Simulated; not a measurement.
# Cl_S (+1) in a 54-atom cell of ZnS (F-43m), part 2 of 2

One charge state (+1) of a substitutional impurity in ZnS (F-43m), run in a cell of 54 host atoms with 1 S taken out and 1 Cl put in.

Plane-wave PAW DFT, r2SCAN; relaxation and single points of a defect supercell at fixed charge in a uniform background.

So far: Set-up; Relaxing the atoms, r2SCAN.

### Step 3. Single point

Level of this step: plane-wave PAW DFT, r2SCAN; single point of a charged defect supercell on the structure relaxed with r2SCAN; PAW set soft_1.

Defect states can disperse in a cell of this size, so the energy is taken again at a 2×2×2 shifted mesh, on the relaxed structure. This run also reports how far each state near the gap is spread.

The sampling is now a 2×2×2 shifted mesh.

The input, qp1.point/input.yaml:

```yaml
crystal:
  checkpoint: "../qp1.relax.run"
  host: checkpoint
total_charge: 1
basis:
  ecutwfc: 500
  xc_grid: 2
hamiltonian:
  xc: r2scan
  pseudopotentials: { kind: paw, paw: { folder: soft_1 } }
kpoints:
  mp_grid: { grid: [2, 2, 2], shift: [0.5, 0.5, 0.5] }
scf:
  occupations: { method: fermi_dirac, width: 0.01 }
  max_iter: 100
output:
  forces: true
  eigenvalues: true
  charged_corrections:
    epsilon: 6.09
    static_epsilon: 9.21
    defect_position: [0.25, 0.583333, 0.583333]
  eigenstates: { localisation: true }
  populations: true
  band_densities: [{ bands: [v1, v1] }, { bands: [c1, c1] }]
  write_density: true
  write_potential: true
  volumetric_format: npy
checkpoint:
  read: "../qp1.relax.run"
  write: "../qp1.point.run"
  compress: false
  write_wavefunctions: false
  write_every: 100000
```

Started as:

```sh
> dft run input.yaml --threads 4 --pin off --max-ram 15073MiB --backend cpu --events-out ev --progress --plain --runs-dir out
```

Numbers of over 12 decimals in the logs are rounded to 6 here.

What it wrote:

```text
[...]
crystal.checkpoint: the structure is that of <dir>, a `relax` run, at its step 5: its result, under r2scan at a charge of 1 e; 54 atoms read, 0 with a starting moment; crystal.structure_sha256 for this input is
[...]
Crystal: 54 atoms, lattice volume = 1057.178 Å³
Basis set: ecut = 500 eV, 26813 PW (Γ), exchange–correlation on 180×180×180 points (8 copies of the dense FFT grid, shifted against one another)
Bands: 297, of which v1, the nominal top of the filled ones, is band 243 counted from 1 (242 counted from 0)
Symmetry: 1 space group operations
[...]
k-points: 4 of 8 (time reversal used)
[...]
Stability of the state it starts from, as read at its close in the unpolarized treatment: not read negative (Ritz values of 1 − χ₀K, real part plus size of imaginary part, from 1.0 to 1.2, by its mixing steps under no symmetry)
[...]
SCF iter   8: F=-114487.807080 eV  HF=-114487.807080 eV  |F-HF|=4.04e-8  |Δ(HF+E_count)|=   3.68e-8  Δρ=2.50e-6  dr2=3.67e-8  dr2_τ=4.83e-10  ethr=1.60e-11  ⟨swp⟩=9.2  Hψ=8687  notcnv=0
SCF 1 converged in 8 iterations: F = -114487.807080 eV  dr2 = 3.67e-8
[...]
SCF converged after 8 iterations
Free energy (F): -114487.807080 eV
[...]
Internal energy: -114487.807080 eV  (E = F + TS)
E sigma→0 (E₀):  -114487.807080 eV
Fermi energy:    7.076805 eV
[...]
--- Forces (eV/Å), atoms counted from 1 ---
  atom   1  Zn     0.02372084     0.02614173     0.02689081
  atom   2  S     -0.02371794    -0.02730037    -0.02387059
  [... 7 atoms left out ...]
  atom  10  Cl    -0.04491742    -0.03611021    -0.03416500
  [... 3 atoms left out ...]
  atom  14  S      0.00150682    -0.03660815    -0.02904041
  [... 1 atom left out ...]
  atom  16  S     -0.01554084    -0.04359980    -0.01990460
  atom  17  Zn     0.00945423     0.02958255     0.02717083
  [... 11 atoms left out ...]
  atom  29  Zn     0.03002093     0.00866931     0.03723478
  [... 3 atoms left out ...]
  atom  33  Zn     0.03122133     0.03889265     0.00854638
  [... 1 atom left out ...]
  atom  35  Zn     0.01142921     0.01959236     0.02011584
  [... 10 atoms left out ...]
  atom  46  S     -0.02210546    -0.01915978    -0.01783218
  [... 1 atom left out ...]
  atom  48  S     -0.02952888    -0.00761998    -0.03473320
  [... 3 atoms left out ...]
  atom  52  S     -0.02882686    -0.03594213    -0.00530354
  [... 2 atoms left out ...]
  max |Σ_I F_I| component: 3.47e-4 eV/Å
--- Charged-cell corrections in eV (Makov–Payne, q = +1.000 e, ε = 6.090 of the electrons, 9.210 with the ions) ---
[...]
E_corr1          = +0.335193  (monopole, q²α_M/2εL)
  F Makov-Payne    = n/a  (the rows are of the electrons' constant alone; dft place-levels tells what screens the charge)
[...]
--- Band table (eV) ---
[...]
[... further k-points left out ...]
--- Löwdin populations: 54 sites ---
  site symbol       q [e]
     0     Zn     10.6707
     1      S      7.1258
  [... 7 atoms left out ...]
     9     Cl      7.6512
  [... 3 atoms left out ...]
    13      S      7.1209
  [... 1 atom left out ...]
    15      S      7.1216
    16     Zn     10.6771
  [... 11 atoms left out ...]
    28     Zn     10.6776
  [... 3 atoms left out ...]
    32     Zn     10.6777
  [... 1 atom left out ...]
    34     Zn     10.6740
  [... 10 atoms left out ...]
    45      S      7.1212
  [... 1 atom left out ...]
    47      S      7.1210
  [... 3 atoms left out ...]
    51      S      7.1210
  [... 2 atoms left out ...]
  spilling = 0.010282 (of n_electrons = 486.000000)
--- Band densities, each state counted as filled ---
  window                                       electrons  max residual (eV)  cut levels
  bands: [v1, v1]                               2.000000             1.6e-9           1
  bands: [c1, c1]                               2.000000             3.1e-4           0
```

It took 3.7 min on 4 threads of Arm Neoverse V1, shared host; peak memory 7.1 GiB; 14 min of CPU time.

Under r2SCAN at a 2×2×2 shifted mesh the largest force component on this structure is 0.04 eV/Å.

From eigenstates.tsv, first k-point; energies on the run's zero. The participation number counts the atoms that a state is spread over, of 54; bands count from 0.

| spin | band | energy (eV) | occupation | participation | largest share on | share |
| --- | --- | --- | --- | --- | --- | --- |
| both | 237 | 4.891 | 2.00 | 38.1 | S22 | 0.04 |
| both | 238 | 5.009 | 2.00 | 39.0 | S36 | 0.05 |
| both | 239 | 5.076 | 2.00 | 40.9 | S36 | 0.04 |
| both | 240 | 5.077 | 2.00 | 40.9 | S36 | 0.04 |
| both | 241 | 5.493 | 2.00 | 37.9 | S24 | 0.04 |
| both | 242 | 5.494 | 2.00 | 37.9 | S54 | 0.04 |
| both | 243 | 8.653 | 0.00 | 49.2 | Zn29 | 0.04 |
| both | 244 | 9.350 | 0.00 | 35.6 | Cl10 | 0.06 |
| both | 245 | 9.560 | 0.00 | 43.6 | Zn35 | 0.06 |
| both | 246 | 9.625 | 0.00 | 38.6 | Zn45 | 0.05 |
| both | 247 | 9.808 | 0.00 | 43.7 | Zn33 | 0.05 |

Under r2SCAN at the first k-point of a 2×2×2 shifted mesh, the highest filled state is spread over 38 of 54 atoms, and the lowest empty one, 3.16 eV above it, is spread over 49 of 54 atoms.

Valence electrons by atom (Löwdin), nearest atoms first, with the excess over far atoms of the same element, which can also hold differences between inequivalent host sites (the log counts sites from 0):

```csv
atom,distance from the centre (Å),electrons,excess
Cl10,0.02,7.651,-
Zn35,2.54,10.674,0.002
Zn17,2.56,10.677,0.005
Zn29,2.57,10.678,0.005
Zn33,2.57,10.678,0.005
S52,3.81,7.121,-0.004
S48,3.82,7.121,-0.004
S46,3.82,7.121,-0.004
```

Smooth density of the highest filled band in the ac plane at fractional y = 0.583, through the centre, with atoms of S and Cl within 0.45 Å of it.

Ten steps, logarithmic in the rise over the least value, from '_' (0.00 × 1e-2 Å⁻³) to '@' (1.24 × 1e-2 Å⁻³), each cell a mean:
```
..::--++##@@@@%%++==--..::--++##@@@@%%**==::::::--++##%%%%**==--
==....--++%%@@##--##**==....--**%%%%**++##**--....--**####--++**
##==....--++**++**@@@@##==....--++****%%@@%%**--....--++++++##%%
##++--..__..--==**%%%%##++--____::==**%%@@@@##++::__..::==**%%%%
**++--..____..::==**##**++--______::==**####**==::______::==++**
====--..________..--====--::..::......::======--............--==
==--::..__....____..::--------==++==--..::====--::--++++==::::--
----..__..--==--..____::----==**%%%%**==::--++==--++##%%##**--::
......__::==**++--..____..::==**%%@@%%**==..::::--++##@@@@%%++--
==::..____--++==------..__..--++####**==++==::__..--**####++++++
##==::______::::==**++--____..::==++**%%%%##++::__..--==++##%%%%
%%**--..______..--++++--..______::==##%%@@%%**==..__..--++##@@@@
##++--..__________::::::..________::==**####**==..____..--++####
++==--........________......::::..__..--==++==--....::....::==++
++++----==++==--::....::::--========::..::++++==--==++++==::..==
++**++++**####**==::..--====++**####++--..==**++==**##%%##**--::
::--==++##@@@@%%**==--::----++**%%%%##++--..--====**%%@@@@%%++--
++::..--++%%@@##--##**==::::--++####++--**++::..--++##%%%%++**##
##++::..--++**++**@@@@##==....::==++++##%%##++::..::==******@@@@
%%**==..__..--==##%%@@##++--____::--++##%%%%**--..__..--++##@@@@
##**==..______::==******==::______..--++****++--..____..--++####
++==--......____..------::....::::....::------::____......::==++
++++----==++==::....--==--::==++++++--..::====--::--====--....==
++**==++**####**--..::++++==++##%%%%**==::==++==--++**##**==::::
```
Columns run along a (11.4 Å), rows up along c (11.4 Å). Atoms in or near the plane, at fractional coordinates: S at (0.25, 0.25), Cl at (0.25, 0.58), S at (0.25, 0.92), S at (0.59, 0.25), S at (0.59, 0.58), S at (0.58, 0.92), S at (0.92, 0.25), S at (0.92, 0.58), S at (0.92, 0.92).

Smooth density of the lowest empty band in the ac plane at fractional y = 0.583, through the centre, with atoms of S and Cl within 0.45 Å of it.

Ten even steps from '_' (0.02 × 1e-2 Å⁻³) to '@' (2.88 × 1e-2 Å⁻³), each cell a mean:
```
____________::::::..__......______......______....____::::..____
____________::..::--..____________........____________::::..::..
..__________..::--++==..__________..........__________..--------
________________..::--..__________________________________::::..
________________________________________________________________
::::::....__....::--::..______________________________________..
==++==::..____..::==++==--..____________........____________..::
==++++--____....__::==**++--____..::..____..::::..____....____..
::====--__..**@@++....--++==..__::++==::__..::::::____--++==..__
__..--::..__**%%####::..::--..__..--::::::..........__::::::--..
____......__::**##@@**____....____..::..::..__......__......::--
________..____..::==--______..______........______________....::
__________......__________..____________________________________
____________....::------::....__________________________________
________________::==++++++--..__________________________________
__________________..--====--..__________________________________
__________..::--::____..::::..__..--::..______________......____
____________....::==..__________..==::....____________..........
____________..::::====..__________----::::..____________........
______________....::::..____________....::..________________....
______________....________________________....__________________
______________..........__________________........______________
______________....::::::..______________....::::....____________
____________........::::....______________..............________
```
Columns run along a (11.4 Å), rows up along c (11.4 Å). Atoms in or near the plane, at fractional coordinates: S at (0.25, 0.25), Cl at (0.25, 0.58), S at (0.25, 0.92), S at (0.59, 0.25), S at (0.59, 0.58), S at (0.58, 0.92), S at (0.92, 0.25), S at (0.92, 0.58), S at (0.92, 0.92).

Electrostatic potential energy in the ac plane at fractional y = 0.583, through the centre, with atoms of S and Cl within 0.45 Å of it. With pseudopotentials it is smooth inside the atoms' cores, unlike the true potential.

Values in eV, 13 rows by 16 columns, each cell a mean:
```
  4   5   0 -30 -22   2   3   5 -22 -27  -5   3   5 -10 -30 -14
  3  10   8 -12 -29  -7   9  10  -3 -26 -20   7  10   5 -20 -28
  6  10  11   9   4   4   8  10  10   6   3   8  10  10   7   3
 -3   7   9   9   7  -3  -1   8   8   7  -3  -5   7   9   7   0
  2   5   2 -21 -11   4   1   5 -15 -17   0  -4   4  -7 -20  -4
  4   9   6 -23 -34  -7   9   8 -12 -30 -20   7   9  -2 -29 -29
  5  10  10   7  -4   1   9  11   9  -2  -4   8  10  10   2  -7
 -1   8  10  10   7   4   7  10  10   8   1   2   9  10   9   3
 -8   0   3  -8   1  -2  -3   6  -5  -4   0  -9   4  -1  -7   2
  5   7   2 -30 -29  -2   5   6 -20 -30 -14   6   7  -8 -31 -23
  3  10  10  -2 -19  -4   9  10   5 -15 -14   7  10   8  -9 -19
  4   9  10  10   6   3   8  10  10   8   3   6  10  10   9   5
-11   2   6   3   5  -9  -5   7   4   5  -3 -10   5   5   4   3
```
Columns run along a (11.4 Å; values clipped at the 3rd and 97th percentile), rows up along c (11.4 Å). Atoms in or near the plane, at fractional coordinates: S at (0.25, 0.25), Cl at (0.25, 0.58), S at (0.25, 0.92), S at (0.59, 0.25), S at (0.59, 0.58), S at (0.58, 0.92), S at (0.92, 0.25), S at (0.92, 0.58), S at (0.92, 0.92).

From the caveats of place-levels on the r2SCAN run of this state at a 2×2×2 shifted mesh, each cut to its opening words:

- charge +1: it parts from the run at its places by a charge that spreads by about 2.4 Å along one vector (1.6 Å or more is wide), by its potential at epsilon 6.09, taken [...]

### Step 4. Results

```json
{
 "charge": "+1",
 "total moment": "none, the run has no spin polarisation",
 "energy gained in the first finished relaxation of this state as set up": "1.26 eV, from the randomly displaced start",
 "largest displacement from the ideal sites": "0.24 Å",
 "neighbours of Cl10": "Zn 2.52, Zn 2.57, Zn 2.58, Zn 2.58, S 3.80, S 3.81, S 3.81, S 3.82, S 3.82, S 3.82, S 3.82, S 3.82, S 3.82, S 3.83 Å",
 "move of Cl10 off its site": "0.02 Å",
 "highest filled state at the first k-point": "spread over 38 of 54 atoms",
 "lowest empty state at the first k-point": "3.16 eV above it, spread over 49 of 54 atoms"
}
```

**Reading.** At charge +1 the cell relaxes by 1.26 eV from its start (a figure that depends in part on that start) in its first finished relaxation; after the last one (r2SCAN) atoms stand up to 0.24 Å from the ideal sites; at the first k-point the highest filled state is spread over 38 of 54 atoms and the lowest empty one lies 3.16 eV above it. place-levels (r2SCAN) holds charge +1 at 0 μB, and puts (+1/0) at 2.70 eV (with band filling) (no change of the lowest state) above the valence top, with a gap of 2.70 eV. The energy fell by 1.262 eV from the randomly displaced start; against the sites as typed, Zn33 ends farthest off, by 0.24 Å, once the mean shift is taken out. Against a neutral run at the same places, place-levels reads the difference in charge as wide (2.43 Å where it is widest against the cell, wide from 1.62 Å); the carrier so read can be that of either run. What this leaves open: r2SCAN makes the gap too small and tends to spread out bound carriers.

[Logs are printed without paths, hosts, clocks, repeated set-up lines and the standing remarks that a program may print on its own settings, such as how far it seeks lower states.]

[Hosts, paths, dates, database ids (printed as entryN), source tags and the programs' standing remarks are cut or masked in the printed files.]

[A defect's name tells the site on which it was built; relaxed atoms can leave that site.]

[For some hosts the program warned that the k-mesh of the response run may be too coarse for force constants and the static dielectric constant; such warnings are not shown here.]
